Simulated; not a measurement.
# Monolayer MnSb2S4: surface electronic structure, part 3 of 4

How far below the vacuum do the levels of monolayer MnSb2S4 lie, and where along the normal do they sit? Spin–orbit coupling is left out of the bands unless a step names it.

DFT, LDA, plane-wave PAW, default files, scalar-relativistic (the session's first sound run).

So far, work function, upper face (eV): step 3 (relaxation) 4.29.

### Step 4. Bands by layer (continued)

The intensity has structure finer than the step of the table below, so its rows give means over 1 eV, whole bins alone (the curve runs from -30.0 to 1.43 eV). Peaks (eV: height): S K-beta -2.8: 100.0; S K-beta, E along x -4.0: 106; S K-beta, E along y -4.2: 97.8; S K-beta, E along z -2.8: 127; S L2,3 -13.2: 99.0.

Shapes are the site's partial DOS without matrix elements, which overweights lines from ligand s bands. The intensity by emission energy less the core level's binding energy, zero at the Fermi level; means over each step; values in % of the unpolarised maximum:

| emission energy less the core level's binding energy (eV) | S K-beta | S K-beta, E along x | S K-beta, E along y | S K-beta, E along z | S L2,3 | Mn L-alpha |
| --- | --- | --- | --- | --- | --- | --- |
| -29 | 0.116 | 0.112 | 0.113 | 0.122 | 0.0575 | 0.0289 |
| -28 | 0.113 | 0.111 | 0.112 | 0.115 | 0.0606 | 0.0313 |
| -27 | 0.120 | 0.119 | 0.119 | 0.122 | 0.0689 | 0.0341 |
| -26 | 0.130 | 0.130 | 0.129 | 0.132 | 0.0801 | 0.0373 |
| -25 | 0.144 | 0.143 | 0.142 | 0.145 | 0.0945 | 0.0411 |
| -24 | 0.159 | 0.159 | 0.158 | 0.162 | 0.113 | 0.0455 |
| -23 | 0.179 | 0.178 | 0.177 | 0.181 | 0.139 | 0.0507 |
| -22 | 0.202 | 0.201 | 0.200 | 0.205 | 0.174 | 0.0570 |
| -21 | 0.231 | 0.229 | 0.228 | 0.235 | 0.226 | 0.0647 |
| -20 | 0.267 | 0.265 | 0.263 | 0.274 | 0.305 | 0.0745 |
| -19 | 0.317 | 0.314 | 0.309 | 0.328 | 0.436 | 0.0872 |
| -18 | 0.389 | 0.385 | 0.374 | 0.408 | 0.683 | 0.105 |
| -17 | 0.515 | 0.511 | 0.479 | 0.556 | 1.26 | 0.133 |
| -16 | 0.867 | 0.881 | 0.726 | 0.992 | 3.92 | 0.192 |
| -15 | 1.98 | 1.95 | 1.54 | 2.46 | 20.8 | 0.411 |
| -14 | 2.59 | 2.11 | 2.29 | 3.38 | 44.1 | 1.16 |
| -13 | 1.82 | 1.67 | 1.73 | 2.07 | 67.1 | 2.02 |
| -12 | 1.69 | 1.58 | 1.77 | 1.73 | 7.81 | 0.596 |
| -11 | 3.21 | 2.65 | 3.76 | 3.22 | 2.73 | 0.478 |
| -10 | 9.92 | 7.88 | 11.7 | 10.2 | 9.19 | 0.944 |
| -9 | 9.82 | 12.5 | 9.06 | 7.86 | 9.14 | 1.03 |
| -8 | 6.90 | 8.40 | 6.92 | 5.37 | 2.12 | 1.09 |
| -7 | 15.7 | 17.2 | 19.1 | 10.7 | 0.840 | 2.55 |
| -6 | 47.5 | 49.0 | 52.1 | 41.4 | 2.86 | 9.00 |
| -5 | 82.8 | 83.7 | 80.6 | 84.1 | 3.25 | 26.4 |
| -4 | 96.1 | 101 | 93.5 | 94.3 | 3.28 | 49.1 |
| -3 | 97.0 | 87.1 | 85.5 | 119 | 2.13 | 80.0 |
| -2 | 70.7 | 68.4 | 71.8 | 71.9 | 1.24 | 55.8 |
| -1 | 31.2 | 33.6 | 33.1 | 26.9 | 1.06 | 27.0 |
| 0 | 13.1 | 11.6 | 12.9 | 14.6 | 0.456 | 12.0 |

Broadened DOS, unweighted empty DOS against E, zero at the Fermi level; read off at these points:

| E (eV) | broadened DOS, unweighted empty DOS (states/eV/cell) |
| --- | --- |
| -0.93 | 0 |
| -0.82 | 3.0e-5 |
| -0.72 | 1.7e-4 |
| -0.62 | 7.9e-4 |
| -0.42 | 0.0111 |
| -0.33 | 0.0337 |
| -0.23 | 0.0909 |
| -0.12 | 0.219 |
| -0.03 | 0.474 |
| 0.07 | 0.924 |
| 0.28 | 2.57 |
| 0.38 | 3.67 |
| 0.47 | 4.74 |
| 0.57 | 5.61 |
| 0.68 | 6.17 |
| 0.78 | 6.42 |
| 0.88 | 6.45 |
| 0.97 | 6.36 |
| 1.07 | 6.20 |
| 1.18 | 5.98 |
| 1.27 | 5.74 |
| 1.38 | 5.55 |
| 1.48 | 5.51 |
| 1.68 | 6.07 |
| 1.77 | 6.54 |
| 1.88 | 6.92 |
| 1.98 | 7.09 |
| 2.08 | 6.98 |
| 2.17 | 6.64 |
| 2.38 | 5.73 |
| 2.48 | 5.34 |
| 2.58 | 4.99 |
| 2.67 | 4.65 |
| 2.77 | 4.30 |
| 2.88 | 3.91 |
| 3.08 | 3.03 |
| 3.17 | 2.54 |
| 3.27 | 2.04 |
| 3.38 | 1.60 |

Recipe: projected DOS times atomic cross section and asymmetry factor (unpolarised light, 54.7° from the beam), occupied states only, Fermi edge at 300 K, a Lorentzian width of 0.2 eV growing by 0.03 eV per eV of binding energy, and a resolution of 0.45 eV. Each atom is damped by exp[−depth/(λ cos θ)], θ = 30° from the normal, λ from the universal curve. Curves are cut 10 eV under the photon energy, above any shell that the free atom's threshold puts out of reach, or at the lower edge of the window: 11.2 eV at 21.2 eV, 30 eV at 100 eV, 30 eV at 1486.7 eV, 30 eV at 5414.7 eV and 30 eV at 5950 eV. A star in tables and legends marks shells that hold the states left over by the projection (0.9 % of the filled ones), a stand-in for orbitals that the files don't project on. Matrix elements of the solid and inelastic losses aren't modelled, nor non-dipole terms, which matter above 3 keV.

Share of each shell in the spectrum's area (%), by photon energy:

| shell | 21.2 eV | 100 eV | 1486.7 eV | 5414.7 eV | 5950 eV |
| --- | --- | --- | --- | --- | --- |
| S 3s | 0.0 | 11.0 | 25.8 | 32.8 | 32.9 |
| S 3p | 65.8 | 30.6 | 17.0 | 6.8 | 6.2 |
| Sb 5s | 0.2 | 1.8 | 9.7 | 24.7 | 26.3 |
| Sb 5p | 13.3 | 1.0 | 8.7 | 15.3 | 15.5 |
| Sb 4d | 0.0 | 8.0 | 32.4 | 18.4 | 17.1 |
| Mn 3d | 20.6 | 47.5 | 5.6 | 0.9 | 0.8 |

The window's lower edge cuts through Sb 4d, so the shares at energies that reach it are artefacts of the cut.

Cross sections used, in Mb an electron:

| shell | 21.2 eV | 100 eV | 1486.7 eV | 5414.7 eV | 5950 eV |
| --- | --- | --- | --- | --- | --- |
| S 3s | - | 0.12 | 9.8e-4 | 4.3e-5 | 3.4e-5 |
| S 3p | 1.1 | 0.13 | 2.5e-4 | 3.5e-6 | 2.5e-6 |
| Sb 5s | 0.016 | 0.037 | 7.3e-4 | 6.4e-5 | 5.3e-5 |
| Sb 5p | 0.97 | 0.016 | 5.0e-4 | 3.0e-5 | 2.4e-5 |
| Sb 4d | - | 0.29 | 0.0043 | 8.5e-5 | 6.1e-5 |
| Mn 3d | 1.2 | 0.71 | 2.8e-4 | 1.6e-6 | 1.1e-6 |

Regions along c: top from 11.1 to 16.0 Å, middle from 9.0 to 10.8 Å.

The largest force component on a free atom is 0.126 eV/Å. The relaxation held a dispersion term that this run leaves out, so the two needn't agree; the term doesn't enter the levels. At the Fermi level the DOS is 0.30 states/eV a cell, a small value.

### Step 5. With r²SCAN

This step: DFT, r2SCAN, plane-wave PAW, default files, scalar-relativistic.

The run is repeated with r²SCAN on the same cell, to see how much the levels hang on the functional.

input.yaml

```yaml
crystal:
  lattice:
    - [6.6217749494, -5.0e-10, 0.0]
    - [5.514473999, 3.6658532423, 0.0]
    - [0.0, 0.0, 19.7322894801]
  atoms:
    - { symbol: S, position: [0.8292130126, 0.8292130126, 0.6104019979] }
    - { symbol: Sb, position: [0.4588515941, 0.4588515941, 0.5845517799] }
    - { symbol: S, position: [0.1205827162, 0.1205827162, 0.5303866726] }
    - { symbol: Mn, position: [0.7541960699, 0.7541960699, 0.5], spin: 4.0 }
    - { symbol: S, position: [0.3878094235, 0.3878094235, 0.4696133274] }
    - { symbol: Sb, position: [0.0495405456, 0.0495405456, 0.4154482201] }
    - { symbol: S, position: [0.6791791271, 0.6791791271, 0.3895980021] }
magnetization:
  spin_polarized: true
kpoints:
  mp_grid: { grid: [10, 10, 1] }
scf:
  occupations: { method: fermi_dirac, width: 0.05 }
  n_extra_bands: 12
hamiltonian:
  xc: r2scan
  pseudopotentials: { kind: paw }
output:
  forces: true
  write_potential: true
  volumetric_format: []
  eigenstates:
    kpoints:
      - [0.5, 0.0, 0.0]
      - [0.46428571, 0.0, 0.0]
      - [0.42857143, 0.0, 0.0]
      - [0.39285714, 0.0, 0.0]
      - [0.35714286, 0.0, 0.0]
      - [0.32142857, 0.0, 0.0]
      # [... 40 more points ...]
      - [0.03846154, -0.03846154, 0.0]
      - [0.01923077, -0.01923077, 0.0]
    e_range: [-8.0, 4.0]
    unfold:
      supercell_matrix: [[1, 0, 0], [0, 1, 0], [0, 0, 1]]
      layers:
        axis: 3
        edges: [0.186884, 0.435252, 0.454346, 0.545654, 0.564748, 0.813115]
```

Run with:

```sh
> dft run input.yaml --threads 4 --pin off --max-ram 8192MiB --backend cpu --events-out ev --progress --plain --runs-dir out
```

Numbers of over 12 decimals in the logs are rounded to 6 here.

Output:

```text
[...]
Crystal: 7 atoms, lattice volume = 478.991 Å³
Basis set: ecut = 500 eV, 12035 PW (Γ), exchange–correlation on 200×200×576 points (64 copies of the dense FFT grid, shifted against one another)
Bands: 47, of which v1, the nominal top of the filled ones, is band 35 counted from 1 (34 counted from 0)
Symmetry: 4 space group operations
[...]
k-points: 31 of 100
[...]
Starting moments: Σ|m| = 4 μB on 1 of 7 sites
[...]
SCF iter   1: F=—  HF=-20528.943004 eV  |F-HF|=—  |Δ(HF+E_count)|=         —  Δρ=2.09e-2 (↑2.09e-2 ↓1.50e-2)  dr2=5.93e0  dr2_τ=4.15e-2  dr2_m=7.80e-1  M=5.000 μB ∫|m|=5.004 μB  β_m=1.00  ethr=3.10e-3  ⟨swp⟩=13.9  Hψ=16351  notcnv=0  defer=3
[...]
SCF iter  13: F=-20528.838063 eV  HF=-20528.838063 eV  |F-HF|=1.57e-8  |Δ(HF+E_count)|=   1.32e-7  Δρ=8.63e-7 (↑7.52e-7 ↓8.63e-7)  dr2=1.46e-8  dr2_τ=8.37e-11  dr2_m=8.07e-11  M=5.000 μB ∫|m|=5.039 μB  ethr=9.55e-11  ⟨swp⟩=18.6  Hψ=23474  notcnv=0
SCF 1 converged in 13 iterations: F = -20528.838063 eV  dr2 = 1.46e-8
[...]
this state was not tested for a lower state beside it, because the mixer in use, unlike msr1, does not test its closes by its own steps (another_mixer; see scf.mixing.algorithm and scf.lower_state_search)
[...]
SCF converged after 13 iterations
Magnetization: 5.0000 μB (37.0000 up, 32.0000 down)
Absolute magnetization: 5.0399 μB (∫|ρ↑−ρ↓|, with the PAW one-centre terms)
[...]
Per-site moments (μB) at R_I (Å): [(0.029096, 0.980527), (0.025310, 1.006619), (0.049566, 1.006619), (4.167691, 0.980527), (0.049566, 1.006619), (0.025310, 1.006619), (0.029096, 0.980527)]
Free energy (F): -20528.838063 eV
[...]
Internal energy: -20528.838060 eV  (E = F + TS)
E sigma→0 (E₀):  -20528.838062 eV
Entropy (-TS):   -0.000004 eV (-0.001 meV/atom)
Fermi energy:    0.210045 eV
[...]
--- Forces (eV/Å), atoms counted from 1 ---
  atom   1  S      0.12034298     0.03635058     0.76019378
  atom   2  Sb    -0.07949531    -0.02401221     0.34928893
  atom   3  S     -0.26925390    -0.08133034     0.03759141
  atom   4  Mn    -0.00000000    -0.00000000     0.00000000
  atom   5  S      0.26925390     0.08133034    -0.03759141
  atom   6  Sb     0.07949531     0.02401221    -0.34928893
  atom   7  S     -0.12034298    -0.03635058    -0.76019378
  max |Σ_I F_I| component: 1.11e-16 eV/Å
--- Band table (eV; the first three rows and the last of 62) ---
  k-point 0 ↑: bands = [... 31 lower, -2.7867, -2.6642, -1.9974, -1.5697, -1.4620, -1.2142, 0.7601, 1.3761, ... 8 higher]
  k-point 1 ↑: bands = [... 31 lower, -2.8658, -2.5747, -1.9703, -1.5876, -1.2349, -0.9287, 1.1020, 1.5798, ... 8 higher]
  k-point 2 ↑: bands = [... 31 lower, -2.9041, -2.5091, -2.2098, -1.5378, -1.0728, -0.5012, 1.2766, 1.9293, ... 8 higher]
  k-point 30 ↓: bands = [... 31 lower, -1.4888, 0.7046, 1.0707, 1.3704, 1.6649, 1.7522, 2.3297, 2.3923, ... 8 higher]
```

The job ended after 88 s (4 threads of Intel Xeon 6975P-C (Granite Rapids), shared host; peak memory 3.3 GiB).

Numbers from this step:

```yaml
free_energy: -20528.8381 eV
fermi_energy: 0.2100 eV
gap_by_band_count: 0.9470 eV
magnetization: 5.000 μB
absolute_magnetization: 5.040 μB
site_moments: 0.02910, 0.02531, 0.04957, 4.168, 0.04957, 0.02531, 0.02910 μB
work_function_upper_face: 4.065 eV
work_function_lower_face: 4.065 eV
```

A(k,E), total, spin up over k along the path and E. Zero: Fermi level.

Values in eV⁻¹, 12 rows by 16 columns, each cell a mean:
```
1.42 1.25 0.86 0.60 1.46 0.89 0.48 0.51 0.42 1.30 1.24 1.16 1.36 1.08 0.43 1.31
2.74 2.66 2.79 2.35 1.52 2.19 2.60 2.45 2.62 2.53 3.21 3.23 2.38 2.32 2.64 1.61
1.67 1.88 2.09 2.57 2.10 1.80 1.70 2.08 2.27 1.84 1.39 1.48 2.04 2.29 2.63 2.22
0.25 0.28 0.37 0.57 1.10 1.34 1.62 1.46 0.85 0.36 0.19 0.19 0.30 0.41 0.40 1.01
0.99 1.01 1.11 0.79 0.36 0.69 1.16 1.22 1.03 0.48 0.55 0.83 1.03 1.31 0.96 0.37
1.11 1.22 1.70 2.34 2.77 2.53 1.96 1.86 1.84 1.76 1.49 1.19 1.18 1.24 2.15 2.77
1.85 2.50 2.42 2.30 2.48 2.36 2.54 2.58 2.29 2.26 1.65 1.86 2.43 2.69 2.28 2.45
3.63 3.23 2.93 3.57 4.14 4.08 3.62 3.43 3.75 3.99 4.40 4.10 3.28 2.78 3.19 4.12
4.13 3.38 2.98 3.31 3.30 3.39 3.31 3.08 3.25 3.58 3.88 3.49 3.37 2.97 3.32 3.28
2.79 3.29 3.78 2.97 2.55 2.66 3.13 3.43 3.31 2.89 2.95 3.17 3.05 3.71 3.22 2.57
1.65 1.71 1.88 1.85 1.62 1.53 1.46 1.53 1.69 2.08 1.76 1.60 1.89 1.82 1.95 1.65
1.08 0.89 0.45 0.18 0.15 0.15 0.15 0.15 0.16 0.25 0.62 1.02 0.98 0.70 0.22 0.16
```
Columns: k along the path (Å⁻¹) from 0 to 2.99 (not evenly spaced); rows upwards: E (eV) from -7.7 to 3.7.

Peaks of A(k,E) at the labelled points: for each region the eleven nearest the zero at most, each over 6 % of that point's highest, and the highest may be left out; weight and spread sum the levels within three half widths or 0.3 eV, so near peaks share levels. Peaks of the spectral function, the first 40 of 132 rows:

| point | weight on | E (eV) | A (1/eV) | weight near the peak | rms spread of levels (eV) |
| --- | --- | --- | --- | --- | --- |
| S | total | -4.78 | 7.572 | 8 | 0.282 |
| S | total | -4.48 | 8.682 | 8 | 0.253 |
| S | total | -4.12 | 7.699 | 7 | 0.21 |
| S | total | -3.48 | 8.606 | 5 | 0.116 |
| S | total | -2.96 | 5.987 | 4 | 0.179 |
| S | total | -2.44 | 4.639 | 2 | 0.054 |
| S | total | -1.72 | 2.623 | 1 | 0 |
| S | total | -0.66 | 2.401 | 1 | 0 |
| S | total | 1.56 | 6.903 | 7 | 0.274 |
| S | total | 1.98 | 10.63 | 10 | 0.27 |
| S | total | 2.9 | 6.617 | 4 | 0.148 |
| S | top | -5.14 | 2.008 | 1.547 | 0.225 |
| S | top | -4.3 | 1.798 | 1.537 | 0.203 |
| S | top | -4.06 | 1.907 | 1.447 | 0.191 |
| S | top | -3.5 | 1.888 | 1.024 | 0.11 |
| S | top | -2.94 | 1.294 | 0.695 | 0.178 |
| S | top | -2.44 | 1.412 | 0.655 | 0.054 |
| S | top | -1.72 | 0.386 | 0.12 | 0 |
| S | top | -0.66 | 0.467 | 0.191 | 0 |
| S | top | 1.54 | 1.519 | 1.634 | 0.27 |
| S | top | 1.98 | 2.819 | 2.431 | 0.261 |
| S | top | 2.9 | 2.031 | 1.116 | 0.117 |
| S | middle | -4.76 | 4.109 | 3.846 | 0.249 |
| S | middle | -4.52 | 4.306 | 3.676 | 0.221 |
| S | middle | -3.34 | 4.139 | 3.475 | 0.22 |
| S | middle | -2.98 | 2.903 | 2.262 | 0.171 |
| S | middle | -2.44 | 1.435 | 0.532 | 0.054 |
| S | middle | -1.7 | 1.638 | 0.68 | 0 |
| S | middle | -0.66 | 1.292 | 0.549 | 0 |
| S | middle | 1.56 | 3.083 | 2.934 | 0.272 |
| S | middle | 2.14 | 4.239 | 3.178 | 0.176 |
| S | middle | 2.9 | 1.833 | 1.37 | 0.167 |
| S | middle | 3.22 | 2.018 | 1.37 | 0.167 |
| Γ | total | -4.48 | 6.212 | 5 | 0.205 |
| Γ | total | -4.26 | 6.353 | 6 | 0.272 |
| Γ | total | -3.86 | 6.515 | 6 | 0.301 |
| Γ | total | -3.46 | 8.283 | 7 | 0.268 |
| Γ | total | -2.92 | 8.919 | 6 | 0.153 |
| Γ | total | -2.36 | 4.621 | 3 | 0.224 |
| Γ | total | -1.64 | 6.152 | 4 | 0.131 |

From the Fermi level. Planar mean, electrostatic potential against z:

| z (Å) | planar mean, electrostatic potential (eV) |
| --- | --- |
| 0.0 | 4.07 |
| 0.5 | 4.07 |
| 1.0 | 4.07 |
| 1.5 | 4.07 |
| 2.0 | 4.07 |
| 2.5 | 4.07 |
| 3.0 | 4.07 |
| 3.5 | 4.07 |
| 4.0 | 4.06 |
| 4.5 | 4.06 |
| 5.0 | 4.06 |
| 5.5 | 4.03 |
| 6.0 | 3.91 |
| 6.5 | 3.35 |
| 7.0 | 0.841 |
| 7.5 | -4.08 |
| 8.0 | -5.93 |
| 8.5 | -4.72 |
| 9.0 | -5.33 |
| 9.5 | -6.76 |
| 10.0 | -7.41 |
| 10.5 | -5.75 |
| 11.0 | -5.05 |
| 11.5 | -5.45 |
| 12.0 | -5.42 |
| 12.5 | -1.58 |
| 13.0 | 2.64 |
| 13.5 | 3.75 |
| 14.0 | 4.00 |
| 14.5 | 4.05 |
| 15.0 | 4.06 |
| 15.5 | 4.06 |
| 16.0 | 4.07 |
| 16.5 | 4.07 |
| 17.0 | 4.07 |
| 17.5 | 4.07 |
| 18.0 | 4.07 |
| 18.5 | 4.07 |
| 19.0 | 4.07 |
| 19.5 | 4.07 |

Levels are drawn here with a half width of 0.15 eV, so heights of A(k,E) don't compare between steps with other widths.

Side by side:

| quantity | this run | base run | difference |
| --- | --- | --- | --- |
| work function, upper face (eV) | 4.0652 | 4.2818 | -0.217 |
| work function, lower face (eV) | 4.0652 | 4.2818 | -0.217 |

The two runs differ clearly in the work function, upper face: 4.07 eV against 4.28 eV.

The cell carries a net spin moment of 5.00 μB and an absolute one of 5.04 μB.

(Continued in part 4 of 4.)

[Logs are printed without paths, hosts, clocks, repeated set-up lines and the standing remarks that a program may print on its own settings, such as how far it seeks lower states.]

[Hosts, paths, dates, database ids (printed as entryN), source tags and the programs' standing remarks are cut or masked in the printed files.]

[Maps of the electrostatic potential energy from the program leave out the sawtooth potential of an applied field or a dipole correction, so their vacuum need not be flat; work functions include it.]
